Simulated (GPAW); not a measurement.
# MgI2: what the settings do to the optical spectrum, part 2 of 2

How far do the settings move the optical read-outs of MgI2? The cell comes from an older database entry, whose edges can differ from later determinations, mostly by under a per cent.

GPAW 26.7.0; DFT, PBE, plane-wave PAW (GPAW data sets), scalar-relativistic, RPA, optical limit.

So far, electronic dielectric constant ε∞, mean over x, y and z (by symmetry where fewer were run): step 3 (dielectric function, RPA) 4.02.

The database entry behind the starting cell has ideal inner coordinates that were not refined, so it need not match the best structure at ambient conditions.

## 7. Scissors of 1.6 eV

df.py

```python
from gpaw.response.df import DielectricFunction

df = DielectricFunction('full.gpw', frequencies={'type': 'nonlinear', 'domega0': 0.03, 'omega2': 8},
                        ecut=50,
                        eta=0.15,
                        nbands=85,
                        eshift=1.6,
                        txt='df.txt')
for direction in ['x', 'z']:
    df.get_dielectric_function(xc='RPA', direction=direction, filename=f'df_{direction}.csv')
```

Run with:

```
OMP_NUM_THREADS=1 python df.py
```

Numbers of over 12 decimals in the logs are rounded to 6 here.

What it wrote:

```text
Using integrator: PointIntegrator
NonLinearFrequencyDescriptor(from 0.000 to 120.724 eV, 556 points)
Nonperiodic BCs:  [False False False]
Using integrator: PointIntegrator
NonLinearFrequencyDescriptor(from 0.000 to 120.724 eV, 556 points)
Nonperiodic BCs:  [False False False]

Calculating chi0 body with:
    Ground state adapter containing:
    Number of spins: 1
    Number of kpoints: 405
    Number of irreducible kpoints: 50
    Number of completely occupied states: 12
    Number of partially occupied states: 12

    Linear response parametrization:
    q_c: [0.0, 0.0, 0.0]
[...]
Calculating chi0 optical extensions with:
    Ground state adapter containing:
    Number of spins: 1
    Number of kpoints: 405
    Number of irreducible kpoints: 50
    Number of completely occupied states: 12
    Number of partially occupied states: 12

    Linear response parametrization:
    Number of frequency points: 556
    Planewave cutoff: 50.0
    Number of bands: 85
    Number of planewaves: 97
    Broadening (eta): 0.15
Integrating chi0 head and wings.

Symmetries of q_c:
    Direct symmetries (Uq -> q): 12
    Indirect symmetries (TUq -> q): 0
In total 12 allowed symmetries.

50 groups of equivalent kpoints. 87.654321% reduction.

Integral kind: spectral function wings
```

The job ended after 36 s (1 thread of Arm Neoverse V2, shared host; peak memory 0.47 GiB).

This step gave:

```
electronic dielectric constant ε∞, mean over x, y and z (by symmetry where fewer were run) : 3.501
main peak of Im epsilon, first axis                                                        : 8.089 eV
```

The runs together, line E ∥ x. Im ε, E ∥ x against photon energy; read off at these points:

| photon energy (eV) | base run | scissors of 1.6 eV |
| --- | --- | --- |
| 0.00 | 0 | 0 |
| 0.50 | 0.0114 | 0.00559 |
| 1.00 | 0.0240 | 0.0115 |
| 1.50 | 0.0391 | 0.0180 |
| 2.00 | 0.0595 | 0.0257 |
| 2.50 | 0.0903 | 0.0352 |
| 3.00 | 0.147 | 0.0476 |
| 3.50 | 0.357 | 0.0650 |
| 4.00 | 0.996 | 0.0918 |
| 4.50 | 2.47 | 0.140 |
| 5.00 | 4.77 | 0.282 |
| 5.50 | 5.82 | 0.722 |
| 5.61 | 6.15 | 1.04 |
| 6.00 | 5.54 | 1.90 |
| 6.50 | 6.29 | 4.38 |
| 7.00 | 5.62 | 5.43 |
| 7.50 | 5.53 | 5.90 |
| 8.00 | 5.24 | 6.29 |
| 8.09 | 5.02 | 6.35 |
| 8.50 | 3.99 | 5.91 |
| 9.00 | 2.84 | 5.74 |
| 9.50 | 2.37 | 5.41 |
| 10.00 | 2.26 | 4.38 |
| 10.50 | 1.81 | 3.04 |
| 11.00 | 1.74 | 2.52 |
| 11.50 | 1.48 | 2.41 |
| 12.00 | 1.27 | 1.95 |
| 12.50 | 1.06 | 1.87 |
| 13.00 | 1.00 | 1.53 |
| 13.50 | 0.805 | 1.34 |

ε∞ goes from 4.02 to 3.50 and the main peak goes from 6.49 to 8.09 eV, at about the same cost with the bands' step included (this step alone took 36 s, against 37 s).

The Im ε, E ∥ x (base run) has its highest peak at 6.49 eV. 

## 8. Scissors of 2 eV

Changes to df.py since step 7:

```diff
@@ -6,3 +6,3 @@
                         nbands=85,
-                        eshift=1.6,
+                        eshift=2.0,
                         txt='df.txt')
```

Run with:

```
OMP_NUM_THREADS=1 python df.py
```

What it wrote:

```text
Using integrator: PointIntegrator
NonLinearFrequencyDescriptor(from 0.000 to 120.724 eV, 556 points)
Nonperiodic BCs:  [False False False]
Using integrator: PointIntegrator
NonLinearFrequencyDescriptor(from 0.000 to 120.724 eV, 556 points)
Nonperiodic BCs:  [False False False]

Calculating chi0 body with:
    Ground state adapter containing:
    Number of spins: 1
    Number of kpoints: 405
    Number of irreducible kpoints: 50
    Number of completely occupied states: 12
    Number of partially occupied states: 12

    Linear response parametrization:
    q_c: [0.0, 0.0, 0.0]
[...]
Calculating chi0 optical extensions with:
    Ground state adapter containing:
    Number of spins: 1
    Number of kpoints: 405
    Number of irreducible kpoints: 50
    Number of completely occupied states: 12
    Number of partially occupied states: 12

    Linear response parametrization:
    Number of frequency points: 556
    Planewave cutoff: 50.0
    Number of bands: 85
    Number of planewaves: 97
    Broadening (eta): 0.15
Integrating chi0 head and wings.

Symmetries of q_c:
    Direct symmetries (Uq -> q): 12
    Indirect symmetries (TUq -> q): 0
In total 12 allowed symmetries.

50 groups of equivalent kpoints. 87.654321% reduction.

Integral kind: spectral function wings
```

Run time: 37 s. Hardware: 1 thread; peak memory 0.47 GiB.

Numbers from this step:

```
electronic dielectric constant ε∞, mean over x, y and z (by symmetry where fewer were run) : 3.400
main peak of Im epsilon, first axis                                                        : 8.496 eV
```

The runs together, line E ∥ x. Table of Im ε, E ∥ x by photon energy; read off at these points:

| photon energy (eV) | base run | scissors of 2 eV |
| --- | --- | --- |
| 0.00 | 0 | 0 |
| 0.50 | 0.0114 | 0.00481 |
| 1.00 | 0.0240 | 0.00985 |
| 1.50 | 0.0391 | 0.0154 |
| 2.00 | 0.0595 | 0.0218 |
| 2.50 | 0.0903 | 0.0294 |
| 3.00 | 0.147 | 0.0391 |
| 3.50 | 0.357 | 0.0521 |
| 4.00 | 0.996 | 0.0708 |
| 4.50 | 2.47 | 0.100 |
| 5.00 | 4.77 | 0.157 |
| 5.50 | 5.82 | 0.367 |
| 5.61 | 6.15 | 0.504 |
| 6.00 | 5.54 | 1.01 |
| 6.50 | 6.29 | 2.48 |
| 7.00 | 5.62 | 4.80 |
| 7.50 | 5.53 | 5.88 |
| 8.00 | 5.24 | 5.61 |
| 8.50 | 3.99 | 6.33 |
| 9.00 | 2.84 | 5.68 |
| 9.50 | 2.37 | 5.61 |
| 10.00 | 2.26 | 5.32 |
| 10.50 | 1.81 | 4.08 |
| 11.00 | 1.74 | 2.91 |
| 11.50 | 1.48 | 2.43 |
| 12.00 | 1.27 | 2.32 |
| 12.50 | 1.06 | 1.87 |
| 13.00 | 1.00 | 1.79 |
| 13.50 | 0.805 | 1.53 |

ε∞ goes from 4.02 to 3.40 and the main peak goes from 6.49 to 8.50 eV, at about the same cost with the bands' step included (this step alone took 37 s, against 37 s).

The Im ε, E ∥ x (base run) has its highest peak at 6.49 eV. 

## 9. Cost and result

Times include the step that made the bands; memory is that of the last step alone.

Times are for 1 thread of Arm Neoverse V2, shared host. Results by setting:

| no. | run | electronic dielectric constant ε∞, mean over x, y and z (by symmetry where fewer were run) | main peak of Im epsilon, first axis (eV) | time | memory (GiB) |
| --- | --- | --- | --- | --- | --- |
| 1 | dielectric function, RPA | 4.023 | 6.494 | 6.5 min | 0.47 |
| 2 | scissors of 0.4 eV | 3.871 | 6.893 | 6.5 min | 0.47 |
| 3 | scissors of 0.8 eV | 3.734 | 7.298 | 6.5 min | 0.47 |
| 4 | scissors of 1.2 eV | 3.612 | 7.693 | 6.5 min | 0.47 |
| 5 | scissors of 1.6 eV | 3.501 | 8.089 | 6.5 min | 0.47 |
| 6 | scissors of 2 eV | 3.400 | 8.496 | 6.5 min | 0.47 |

## 10. What came out

```json
{
  "electronic dielectric constant ε∞, mean over x, y and z (by symmetry where fewer were run) (RPA)": "4.02",
  "main peak of Im epsilon, first axis": "6.49 eV"
}
```

What this shows: ε∞ moves most in “scissors of 2 eV” (-15 %), “scissors of 1.6 eV” (-13 %) and “scissors of 1.2 eV” (-10 %). On the mesh the gap is 3.48 eV and the least direct gap 3.66 eV, so on this mesh the band edges lie at different points. Across the runs of step 9 the electronic dielectric constant ε∞, mean over x, y and z (by symmetry where fewer were run) runs from 3.40 (scissors of 2 eV) to 4.02 (dielectric function, RPA). Excitons and phonon-assisted transitions are missing; PBE gaps are as a rule too small, which pulls the onset down and ε∞ up. Spin-orbit coupling is left out although heavy atoms are present. The sum runs over mesh points, so small or evenly spaced maxima can still be ripples of the mesh.

[Machine, clock and banner lines and Python warnings are left out of the logs.]

[Logs are printed without paths, hosts, clocks, repeated set-up lines and the standing remarks that a program may print on its own settings, such as how far it seeks lower states.]

[Hosts, paths, dates, database ids (printed as entryN), source tags and the programs' standing remarks are cut or masked in the printed files.]
